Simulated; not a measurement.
**In6WO12 (R-3): Ta_In, q = 0**

One charge state (0) of a substitutional impurity in In6WO12 (R-3), run in a cell of 57 host atoms with 1 In taken out and 1 Ta put in.

Calculated with an electronic-structure code; plane-wave PAW DFT, PBEsol and r2SCAN; relaxation and single points of a defect supercell.

## (1) The starting structure

The cell holds 57 atoms: 17 In, 1 Ta, 3 W and 36 O. Cell: a = 9.520 Å, b = 9.520 Å, c = 8.949 Å, α = 90.0°, β = 90.0°, γ = 120.0°. It derives from In6WO12 (space group R-3). Nearest the centre at fractional (0.633, 0.550, 0.689): Ta5 at 0.00 Å, O38 at 2.08 Å, O24 at 2.11 Å, O56 at 2.21 Å, O33 at 2.23 Å, O26 at 2.25 Å, O53 at 2.29 Å, O47 at 2.82 Å.

Screening for the image-charge correction: ε∞ = (5.58, 5.58, 5.24), ε0 = (50.41, 50.41, 19.21), computed on the host (DFPT, PBEsol).

The cell's shortest repeat is 8.9 Å.

Spin is on, and the cell's moment is fixed at 2 μB.

## (2) Relaxation, PBEsol

Each atom starts 0.05 Å or so off its site in a random direction. Forces are taken at one point at (¼, ¼, ¼). The moment is locked at 2 μB to get this spin state; other moments, where tried, are runs of their own.

Contents of q0_M2.relax/input.yaml:

```yaml
crystal:
  lattice:
    - [9.51987652, 0.0, 0.0]
    - [-4.75993826, 8.2444549, 5.0e-08]
    - [0.0, -5.0e-08, 8.94941617]
  atoms:
    - { symbol: In, position: [0.11707317, 0.41700908, 0.02246467] }
    - { symbol: In, position: [0.45040651, 0.08367575, 0.68913133] }
    - { symbol: In, position: [0.78373984, 0.75034242, 0.355798] }
    - { symbol: In, position: [0.29993591, 0.88292683, 0.02246467] }
    - { symbol: Ta, position: [0.63326924, 0.54959349, 0.68913133] }
    - { symbol: In, position: [0.96660258, 0.21626016, 0.355798] }
    - { symbol: In, position: [0.24965758, 0.03339742, 0.355798] }
    - { symbol: In, position: [0.58299092, 0.70006409, 0.02246467] }
    - { symbol: In, position: [0.91632425, 0.36673076, 0.68913133] }
    - { symbol: In, position: [0.21626016, 0.24965758, 0.644202] }
    - { symbol: In, position: [0.54959349, 0.91632425, 0.31086867] }
    - { symbol: In, position: [0.88292683, 0.58299092, 0.97753533] }
    - { symbol: In, position: [0.03339742, 0.78373984, 0.644202] }
    - { symbol: In, position: [0.36673076, 0.45040651, 0.31086867] }
    - { symbol: In, position: [0.70006409, 0.11707317, 0.97753533] }
    - { symbol: In, position: [0.08367575, 0.63326924, 0.31086867] }
    - { symbol: In, position: [0.41700908, 0.29993591, 0.97753533] }
    - { symbol: In, position: [0.75034242, 0.96660258, 0.644202] }
    - { symbol: W, position: [0.0, 0.0, 0.0] }
    - { symbol: W, position: [0.33333333, 0.66666667, 0.66666667] }
    - { symbol: W, position: [0.66666667, 0.33333333, 0.33333333] }
    - { symbol: O, position: [0.13396173, 0.44788141, 0.27185623] }
    - { symbol: O, position: [0.46729507, 0.11454807, 0.93852289] }
    - { symbol: O, position: [0.8006284, 0.78121474, 0.60518956] }
    - { symbol: O, position: [0.31391967, 0.86603827, 0.27185623] }
    - { symbol: O, position: [0.64725301, 0.53270493, 0.93852289] }
    - { symbol: O, position: [0.98058634, 0.1993716, 0.60518956] }
    - { symbol: O, position: [0.21878526, 0.01941366, 0.60518956] }
    - { symbol: O, position: [0.55211859, 0.68608033, 0.27185623] }
    - { symbol: O, position: [0.88545193, 0.35274699, 0.93852289] }
    - { symbol: O, position: [0.1993716, 0.21878526, 0.39481044] }
    - { symbol: O, position: [0.53270493, 0.88545193, 0.06147711] }
    - { symbol: O, position: [0.86603827, 0.55211859, 0.72814377] }
    - { symbol: O, position: [0.01941366, 0.8006284, 0.39481044] }
    - { symbol: O, position: [0.35274699, 0.46729507, 0.06147711] }
    - { symbol: O, position: [0.68608033, 0.13396173, 0.72814377] }
    - { symbol: O, position: [0.11454807, 0.64725301, 0.06147711] }
    - { symbol: O, position: [0.44788141, 0.31391967, 0.72814377] }
    - { symbol: O, position: [0.78121474, 0.98058634, 0.39481044] }
    - { symbol: O, position: [0.17331527, 0.49026817, 0.7856285] }
    - { symbol: O, position: [0.50664861, 0.15693484, 0.45229517] }
    - { symbol: O, position: [0.83998194, 0.8236015, 0.11896184] }
    - { symbol: O, position: [0.15693484, 0.65028623, 0.54770483] }
    - { symbol: O, position: [0.49026817, 0.3169529, 0.2143715] }
    - { symbol: O, position: [0.8236015, 0.98361957, 0.88103816] }
    - { symbol: O, position: [0.01638043, 0.83998194, 0.88103816] }
    - { symbol: O, position: [0.34971377, 0.50664861, 0.54770483] }
    - { symbol: O, position: [0.6830471, 0.17331527, 0.2143715] }
    - { symbol: O, position: [0.16001806, 0.1763985, 0.88103816] }
    - { symbol: O, position: [0.49335139, 0.84306516, 0.54770483] }
    - { symbol: O, position: [0.82668473, 0.50973183, 0.2143715] }
    - { symbol: O, position: [0.1763985, 0.01638043, 0.11896184] }
    - { symbol: O, position: [0.50973183, 0.6830471, 0.7856285] }
    - { symbol: O, position: [0.84306516, 0.34971377, 0.45229517] }
    - { symbol: O, position: [0.3169529, 0.82668473, 0.7856285] }
    - { symbol: O, position: [0.65028623, 0.49335139, 0.45229517] }
    - { symbol: O, position: [0.98361957, 0.16001806, 0.11896184] }
  host:
    repeats: [1, 1, 1]
    atoms:
      - { symbol: In, position: [0.11707317, 0.41700908, 0.02246467] }
      - { symbol: In, position: [0.45040651, 0.08367575, 0.68913133] }
      # ... 55 more atoms of the perfect host
basis:
  ecutwfc: 420
  xc_grid: 2
hamiltonian:
  xc: pbesol
kpoints:
  mp_grid: { grid: [1, 1, 1], shift: [0.25, 0.25, 0.25] }
magnetization:
  spin_polarized: true
  initial_magnetization: 2
  spin_locking: { lock_magnetization: hard }
scf:
  occupations: { method: fixed }
  max_iter: 60
output:
  forces: true
  charged_corrections:
    epsilon: [5.58, 5.58, 5.24]
    static_epsilon: [50.41, 50.41, 19.21]
    defect_position: [0.633269, 0.549593, 0.689131]
relax:
  f_tol: 0.02
  max_steps: 80
  random_displacement: { amplitude: 0.05, seed: 7567 }
checkpoint:
  write: "../q0_M2.relax.run"
  compress: false
  write_wavefunctions: true
  write_every: 100000
```

Launch:

```sh
$ dft run input.yaml --threads 4 --pin off --max-ram 7536MiB --backend cpu --events-out ev --progress --plain --runs-dir out
```

Numbers of over 12 decimals in the logs are rounded to 6 here.

Output:

```text
[... repeated set-up lines and file paths are left out, and long positions are rounded to six places ...]
Engine: dft, aarch64-unknown-linux-gnu
Pseudopotentials: kind: paw
Pseudopotential: In, paw, valence charge 13, recommended cutoff 420 eV (normal), In.paw
Pseudopotential: Ta, paw, valence charge 13, recommended cutoff 420 eV (normal), Ta.paw
Pseudopotential: W, paw, valence charge 14, recommended cutoff 420 eV (normal), W.paw
Pseudopotential: O, paw, valence charge 6, recommended cutoff 420 eV (normal), O.paw
Functional definition: PBEsol
  exchange = pbesol_x
  correlation = pbesol_c
Crystal: 57 atoms, lattice volume = 702.406 Å³
Basis set: ecut = 420 eV, 13709 PW (Γ), exchange–correlation on 128×128×120 points (8 copies of the dense FFT grid, shifted against one another)
Bands: 304, of which v1, the nominal top of the filled ones, is band 246 counted from 1 (245 counted from 0)
Symmetry: 1 space group operations
k-points: 1
Non-local potential: In, projectors of the file, l = 0: 2, l = 1: 2, l = 2: 2, l = 3: 2
Non-local potential: Ta, projectors of the file, l = 0: 3, l = 1: 2, l = 2: 2, l = 3: 1
Non-local potential: W, projectors of the file, l = 0: 3, l = 1: 2, l = 2: 2, l = 3: 1
Non-local potential: O, projectors of the file, l = 0: 2, l = 1: 2, l = 2: 1
PAW form: soft (Blöchl's): semilocal exchange-correlation on the pseudo side does not see the compensation charge
PAW frozen core: In, regenerated for the run's functional, and the local potential with it (the file was generated under x = pbe(κ = 0.804, μ = 0.219515), c = pbe(β = 0.066725))
PAW frozen core: Ta, regenerated for the run's functional, and the local potential with it (the file was generated under x = pbe(κ = 0.804, μ = 0.219515), c = pbe(β = 0.066725))
PAW frozen core: W, regenerated for the run's functional, and the local potential with it (the file was generated under x = pbe(κ = 0.804, μ = 0.219515), c = pbe(β = 0.066725))
PAW frozen core: O, regenerated for the run's functional, and the local potential with it (the file was generated under x = pbe(κ = 0.804, μ = 0.219515), c = pbe(β = 0.066725))
PAW one-centre angular grid: In, 590 points (default); XC on 64 Gauss nodes
PAW one-centre angular grid: Ta, 590 points (default); XC on 64 Gauss nodes
PAW one-centre angular grid: W, 590 points (default); XC on 64 Gauss nodes
PAW one-centre angular grid: O, 110 points (default); XC on 64 Gauss nodes
Initial density: superposition of atomic densities (chi_scale 0.1, normalization cell, long waves kept (reshape's long-wave potential 0.20 eV rms))
Starting moments: Σ|m| = 2 μB on 57 of 57 sites
Initial wavefunctions: pseudopotential atomic-orbital guess
Functional: x = pbesol(κ = 0.804, μ = 0.123457), c = pbesol(β = 0.046)
SCF iter   1: F=—  HF=-154724.835463 eV  |F-HF|=—  |Δ(HF+E_count)|=         —  Δρ=4.44e-2 (↑4.44e-2 ↓4.30e-2)  dr2=8.04e1  dr2_m=6.70e-1  M=2.000 μB ∫|m|=2.072 μB  β_m=0.30  ethr=3.10e-3  ⟨swp⟩=5.0  Hψ=1726  notcnv=0  defer=110
preconditioner: auto → Resta (q_TF=auto, 2.571 Å⁻¹)  ε∞=4.6  [insulator: Δε(μ)=0.648 eV  Ē_g=15.860 eV  n_scr=198 (ndim 8)  ℏωp=30.0 eV  f_vac=0.000  ε∞_Penn≈4.6]
spin=Collinear: Resta preconditioning applied to the charge; magnetization (m = ρ↑ − ρ↓) channel mixes plain (no charge-response kernel on spin).
SCF iter   2: F=—  HF=-154711.416681 eV  |F-HF|=—  |Δ(HF+E_count)|=    1.34e1  Δρ=2.74e-2 (↑2.66e-2 ↓2.74e-2)  dr2=2.58e1  dr2_m=1.68e-1  M=2.000 μB ∫|m|=2.024 μB  β_m=0.49  ethr=3.10e-3  ⟨swp⟩=4.0  Hψ=1165  notcnv=0  defer=111
SCF iter   3: F=—  HF=-154705.759324 eV  |F-HF|=—  |Δ(HF+E_count)|=    5.66e0  Δρ=1.61e-2 (↑1.61e-2 ↓8.27e-3)  dr2=6.10e0  dr2_m=2.59e-1  M=2.000 μB ∫|m|=2.091 μB  β_m=0.70  ethr=3.10e-3  ⟨swp⟩=4.5  Hψ=1671  notcnv=0  defer=109
SCF iter   4: F=—  HF=-154706.605479 eV  |F-HF|=—  |Δ(HF+E_count)|=   8.46e-1  Δρ=1.79e-2 (↑1.79e-2 ↓7.25e-3)  dr2=9.54e0  dr2_m=3.61e-1  M=2.000 μB ∫|m|=2.115 μB  β_m=0.56  ethr=1.24e-3  ⟨swp⟩=4.0  Hψ=1686  notcnv=0  defer=108
SCF iter   5: F=—  HF=-154705.420311 eV  |F-HF|=—  |Δ(HF+E_count)|=    1.19e0  Δρ=9.52e-3 (↑9.52e-3 ↓3.19e-3)  dr2=2.51e0  dr2_m=1.16e-1  M=2.000 μB ∫|m|=2.131 μB  β_m=0.69  ethr=1.24e-3  ⟨swp⟩=4.0  Hψ=1047  notcnv=0  defer=111
SCF iter   6: F=—  HF=-154705.135715 eV  |F-HF|=—  |Δ(HF+E_count)|=   2.85e-1  Δρ=3.58e-3 (↑3.58e-3 ↓1.98e-3)  dr2=2.86e-1  dr2_m=1.56e-2  M=2.000 μB ∫|m|=2.146 μB  β_m=0.65  ethr=5.11e-4  ⟨swp⟩=3.5  Hψ=1043  notcnv=0  defer=112
SCF iter   7: F=—  HF=-154705.129716 eV  |F-HF|=—  |Δ(HF+E_count)|=   6.00e-3  Δρ=3.86e-3 (↑3.86e-3 ↓6.12e-4)  dr2=3.02e-1  dr2_m=2.26e-2  M=2.000 μB ∫|m|=2.155 μB  β_m=0.71  ethr=5.82e-5  ⟨swp⟩=3.5  Hψ=731  notcnv=0  defer=112
SCF iter   8: F=—  HF=-154705.129640 eV  |F-HF|=—  |Δ(HF+E_count)|=   7.56e-5  Δρ=2.48e-3 (↑2.48e-3 ↓7.16e-4)  dr2=1.13e-1  dr2_m=9.49e-3  M=2.000 μB ∫|m|=2.171 μB  β_m=0.57  ethr=5.82e-5  ⟨swp⟩=3.0  Hψ=578  notcnv=0  defer=112
SCF iter   9: F=—  HF=-154705.127065 eV  |F-HF|=—  |Δ(HF+E_count)|=   2.57e-3  Δρ=2.07e-3 (↑2.07e-3 ↓3.09e-4)  dr2=7.29e-2  dr2_m=7.13e-3  M=2.000 μB ∫|m|=2.171 μB  β_m=0.57  ethr=2.29e-5  ⟨swp⟩=2.0  Hψ=595  notcnv=0  defer=109
SCF iter  10: F=—  HF=-154705.126528 eV  |F-HF|=—  |Δ(HF+E_count)|=   5.37e-4  Δρ=1.74e-3 (↑1.74e-3 ↓8.82e-5)  dr2=5.63e-2  dr2_m=4.91e-3  M=2.000 μB ∫|m|=2.175 μB  β_m=0.52  ethr=1.48e-5  ⟨swp⟩=2.0  Hψ=510  notcnv=0  defer=111
SCF iter  11: F=—  HF=-154705.124455 eV  |F-HF|=—  |Δ(HF+E_count)|=   2.07e-3  Δρ=3.48e-4 (↑3.48e-4 ↓7.03e-5)  dr2=2.05e-3  dr2_m=2.02e-4  M=2.000 μB ∫|m|=2.172 μB  β_m=0.56  ethr=1.14e-5  ⟨swp⟩=3.0  Hψ=516  notcnv=0  defer=112
SCF iter  12: F=—  HF=-154705.125420 eV  |F-HF|=—  |Δ(HF+E_count)|=   9.65e-4  Δρ=2.28e-4 (↑2.28e-4 ↓2.68e-5)  dr2=1.04e-3  dr2_m=8.13e-5  M=2.000 μB ∫|m|=2.173 μB  β_m=0.64  ethr=4.17e-7  ⟨swp⟩=1.5  Hψ=635  notcnv=0  defer=112
SCF iter  13: F=—  HF=-154705.125397 eV  |F-HF|=—  |Δ(HF+E_count)|=   2.33e-5  Δρ=6.61e-5 (↑6.61e-5 ↓1.99e-5)  dr2=8.54e-5  dr2_m=6.03e-6  M=2.000 μB ∫|m|=2.173 μB  β_m=0.53  ethr=2.11e-7  ⟨swp⟩=2.0  Hψ=524  notcnv=0  defer=112
SCF iter  14: F=—  HF=-154705.125393 eV  |F-HF|=—  |Δ(HF+E_count)|=   3.72e-6  Δρ=1.70e-5 (↑1.70e-5 ↓7.09e-6)  dr2=5.67e-6  dr2_m=3.87e-7  M=2.000 μB ∫|m|=2.173 μB  β_m=0.55  ethr=2.03e-9  ⟨swp⟩=2.5  Hψ=1790  notcnv=0
SCF iter  15: F=-154705.125393 eV  HF=-154705.125393 eV  |F-HF|=3.12e-7  |Δ(HF+E_count)|=   8.02e-8  Δρ=5.93e-6 (↑5.93e-6 ↓2.88e-6)  dr2=6.28e-7  dr2_m=5.72e-8  M=2.000 μB ∫|m|=2.173 μB  ethr=1.15e-9  ⟨swp⟩=3.0  Hψ=1345  notcnv=0
SCF 1 converged in 15 iterations: F = -154705.125393 eV  dr2 = 6.28e-7
[...]
relax step   5: F+E_penalty+E_count = -154707.90030799 eV  Δ(F+E_penalty+E_count) = -4.522e-2 eV  max|allowed force component| = 3.187e-1 eV/Å  Δτ_max = 0.0958 Å  (9 SCF iters, dr2 threshold 4.21e-5 eV, accepted)
relax step   6: F+E_penalty+E_count = -154707.93756752 eV  Δ(F+E_penalty+E_count) = -3.726e-2 eV  max|allowed force component| = 1.154e-1 eV/Å  Δτ_max = 0.0438 Å  (8 SCF iters, dr2 threshold 2.48e-5 eV, accepted)
relax step   7: F+E_penalty+E_count = -154707.94544552 eV  Δ(F+E_penalty+E_count) = -7.878e-3 eV  max|allowed force component| = 1.170e-1 eV/Å  Δτ_max = 0.0467 Å  (9 SCF iters, dr2 threshold 1.75e-6 eV, accepted)
relax step   8: F+E_penalty+E_count = -154707.95115049 eV  Δ(F+E_penalty+E_count) = -5.705e-3 eV  max|allowed force component| = 6.411e-2 eV/Å  Δτ_max = 0.0120 Å  (8 SCF iters, dr2 threshold 1.79e-6 eV, accepted)
relax step   9: F+E_penalty+E_count = -154707.94650578 eV  Δ(F+E_penalty+E_count) = +4.645e-3 eV  max|allowed force component| = 2.220e-1 eV/Å  Δτ_max = 0.0333 Å  (8 SCF iters, dr2 threshold 1.23e-6 eV, rejected (line search))
relax step  10: F+E_penalty+E_count = -154707.95427388 eV  Δ(F+E_penalty+E_count) = -3.123e-3 eV  max|allowed force component| = 2.986e-2 eV/Å  Δτ_max = 0.0162 Å  (10 SCF iters, accepted)
relax step  11: F+E_penalty+E_count = -154707.95586568 eV  Δ(F+E_penalty+E_count) = -1.592e-3 eV  max|allowed force component| = 3.389e-2 eV/Å  Δτ_max = 0.0172 Å  (10 SCF iters, accepted)
relax step  12: F+E_penalty+E_count = -154707.95676626 eV  Δ(F+E_penalty+E_count) = -9.006e-4 eV  max|allowed force component| = 4.005e-2 eV/Å  Δτ_max = 0.0066 Å  (10 SCF iters, accepted)
relax step  13: F+E_penalty+E_count = -154707.95721408 eV  Δ(F+E_penalty+E_count) = -4.478e-4 eV  max|allowed force component| = 1.646e-2 eV/Å  Δτ_max = 0.0059 Å  (7 SCF iters, dr2 threshold 1.60e-6 eV, accepted)
iter 1 solved again at ethr=2.55e-11 eV; its pass at ethr=3.10e-3 eV (dr2=1.26e-7 eV) is discarded
SCF iter   1: F=—  HF=-154707.957214 eV  |F-HF|=—  |Δ(HF+E_count)|=         —  Δρ=2.56e-6 (↑2.56e-6 ↓2.27e-6)  dr2=1.26e-7  dr2_m=4.09e-9  M=2.000 μB ∫|m|=2.148 μB  β_m=0.30  ethr=2.55e-11  ⟨swp⟩=1.0  Hψ=1524  notcnv=0  defer=101
iter 2 did not close the SCF: its close was put off for a magnetic moment that had not settled (scf_convergence_deferred on its scf_iter line)
SCF iter   2: F=-154707.957214 eV  HF=-154707.957214 eV  |F-HF|=1.95e-8  |Δ(HF+E_count)|=   1.20e-8  Δρ=1.94e-6 (↑1.94e-6 ↓1.72e-6)  dr2=7.54e-8  dr2_m=2.48e-9  M=2.000 μB ∫|m|=2.148 μB  β_m=0.65  ethr=2.03e-11  ⟨swp⟩=2.0  Hψ=1125  notcnv=0
SCF iter   3: F=—  HF=-154707.957214 eV  |F-HF|=—  |Δ(HF+E_count)|=   4.26e-8  Δρ=2.87e-6 (↑2.87e-6 ↓7.57e-7)  dr2=2.10e-7  dr2_m=1.07e-8  M=2.000 μB ∫|m|=2.148 μB  β_m=0.50  ethr=1.53e-11  ⟨swp⟩=2.0  Hψ=988  notcnv=0  defer=101  recentre
iter 4 did not close the SCF: its close was put off for a magnetic moment that had not settled (scf_convergence_deferred on its scf_iter line)
SCF iter   4: F=-154707.957214 eV  HF=-154707.957214 eV  |F-HF|=1.04e-8  |Δ(HF+E_count)|=   8.12e-9  Δρ=8.22e-7 (↑8.22e-7 ↓3.17e-7)  dr2=1.56e-8  dr2_m=8.76e-10  M=2.000 μB ∫|m|=2.148 μB  β_m=0.48  ethr=1.53e-11  ⟨swp⟩=2.0  Hψ=1457  notcnv=0
SCF iter   5: F=-154707.957214 eV  HF=-154707.957214 eV  |F-HF|=1.37e-9  |Δ(HF+E_count)|=  1.75e-10  Δρ=3.32e-7 (↑3.32e-7 ↓2.03e-7)  dr2=3.13e-9  dr2_m=1.03e-10  M=2.000 μB ∫|m|=2.148 μB  ethr=3.17e-12  ⟨swp⟩=1.0  Hψ=1126  notcnv=0
SCF 14 converged in 5 iterations: F = -154707.957214 eV  dr2 = 3.13e-9
relax step  14: F+E_penalty+E_count = -154707.95721411 eV  Δ(F+E_penalty+E_count) = -3.219e-8 eV  max|allowed force component| = 1.647e-2 eV/Å  Δτ_max = 0.0000 Å  (5 SCF iters, accepted)
NSCF: frozen V_eff on 1 k-points
the band table was solved once a step of the walk had ended and its energy, with any forces and stress, was formed, with the checks that follow a solve (2523 applications of the Hamiltonian). They found nothing against the state; [...]
SCF converged after 5 iterations
Magnetization: 2.0000 μB (247.0000 up, 245.0000 down)
Absolute magnetization: 2.1389 μB (∫|ρ↑−ρ↓|, with the PAW one-centre terms)
Spin contamination: 0.0049 ħ² per cell (⟨S²⟩ above its minimum at these occupations)
Per-site moments (μB) at R_I (Å): [(0.00957868, 0.863877), (0.00255387, 0.856006), (0.00406208, 0.851003), [... 54 left out ...]
Free energy (F): -154707.957214 eV
Harris-Foulkes:  -154707.957214 eV  (|F-HF|=1.37e-9)
Internal energy: -154707.957214 eV  (E = F + TS)
E sigma→0 (E₀):  -154707.957214 eV
Fermi energy:    12.085749 (↑ 12.085749, ↓ 9.062893) eV
--- Per-component energies (eV) ---
  E_band       = -748.682815
  E_kinetic    = 12161.828870
  E_local      = -32040.639977  (includes V_loc(G=0)·N_el)
  E_nonlocal   = 8089.786360
  E_hartree    = 12027.131645
  E_xc         = -7227.335311
  E_vxc        = -5941.762050  (∫ρ·V_xc dr)
  E_paw        = -108588.560255  (= ΣΔE_a)
  E_vpaw       = -7072.246483  (= ΣTr[D̂ρ^β])
  E_aug_tail   = 0.087350  (compensation charges beyond the density's cutoff)
  E_ewald      = -39136.415626
  E_core_change = 6.159730  (= ΣΔE_core)
  E_smearing   = -0.000000  (= −TS)
  E_closure    = 0.000000  (closes the sum)
  Σ components = -154707.957214   (vs F -154707.957214, Δ=0.00e0)
--- Forces (eV/Å), atoms counted from 1 ---
  atom   1  In     0.00547012     0.00540262     0.00028432
  atom   2  In     0.00374235    -0.00323550     0.00575533
  [... 2 atoms left out ...]
  atom   5  Ta     0.00852203     0.00328225     0.00525937
  [... 7 atoms left out ...]
  atom  13  In    -0.00532897    -0.00110148     0.00470846
  [... 3 atoms left out ...]
  atom  17  In     0.00219098     0.00742771     0.00021899
  [... 6 atoms left out ...]
  atom  24  O     -0.00043391    -0.00273326     0.00244528
  [... 1 atom left out ...]
  atom  26  O     -0.00296478    -0.00083336    -0.00215196
  [... 6 atoms left out ...]
  atom  33  O     -0.00429334    -0.00723094     0.00202216
  [... 4 atoms left out ...]
  atom  38  O      0.00785549    -0.00031839    -0.00509869
  [... 8 atoms left out ...]
  atom  47  O      0.00317876    -0.00454688    -0.00448385
  [... 5 atoms left out ...]
  atom  53  O     -0.00702127     0.00167960     0.00417197
  [... 2 atoms left out ...]
  atom  56  O      0.00243137     0.00275462    -0.00223423
  [... 1 atom left out ...]
  max |Σ_I F_I| component: 1.03e-5 eV/Å
--- Band table (eV) ---
  k-point 0 ↑: bands = ["-64.8556", "-64.7563", "-64.4349", "-58.4154", [... 296 left out ...] "18.6446", "18.7418", "18.8926", "18.9930"]
  k-point 0 ↓: bands = ["-64.7375", "-64.6088", "-64.1278", "-58.3920", [... 296 left out ...] "18.6896", "18.8016", "18.9440", "19.0572"]
--- Relaxed structure (14 steps of the walk, 13 accepted, 0 SCFs on fresh bases) ---
  F+E_penalty+E_count = -154707.95721411 eV   max|allowed force component| = 1.647e-2 eV/Å
  atoms:
    - { symbol: In, position: [0.117274, 0.420700, 0.022275] }
    - { symbol: In, position: [0.447586, 0.077816, 0.690542] }
    [... 2 atoms left out ...]
    - { symbol: Ta, position: [0.618283, 0.546073, 0.683366] }
    [... 7 atoms left out ...]
    - { symbol: In, position: [0.032072, 0.781932, 0.648513] }
    [... 3 atoms left out ...]
    - { symbol: In, position: [0.414089, 0.296303, 0.984326] }
    [... 6 atoms left out ...]
    - { symbol: O, position: [0.783712, 0.770506, 0.606152] }
    [... 1 atom left out ...]
    - { symbol: O, position: [0.641805, 0.529211, 0.921905] }
    [... 6 atoms left out ...]
    - { symbol: O, position: [0.830299, 0.542845, 0.716966] }
    [... 4 atoms left out ...]
    - { symbol: O, position: [0.461211, 0.318745, 0.722484] }
    [... 8 atoms left out ...]
    - { symbol: O, position: [0.388758, 0.506992, 0.559521] }
    [... 5 atoms left out ...]
    - { symbol: O, position: [0.522092, 0.670898, 0.782899] }
    [... 2 atoms left out ...]
    - { symbol: O, position: [0.644600, 0.484521, 0.473283] }
    [... 1 atom left out ...]
```

It took 6 min on 4 threads of Arm Neoverse V1, shared host; peak memory 2.6 GiB.

[end of part 1 of 3]

[Logs are printed without paths, hosts, clocks, repeated set-up lines and the standing remarks that a program may print on its own settings, such as how far it seeks lower states.]

[Hosts, paths, dates, database ids (printed as entryN), source tags and the programs' standing remarks are cut or masked in the printed files.]

[A defect's name tells the site on which it was built; relaxed atoms can leave that site.]

[For some hosts the program warned that the k-mesh of the response run may be too coarse for force constants and the static dielectric constant; such warnings are not shown here.]
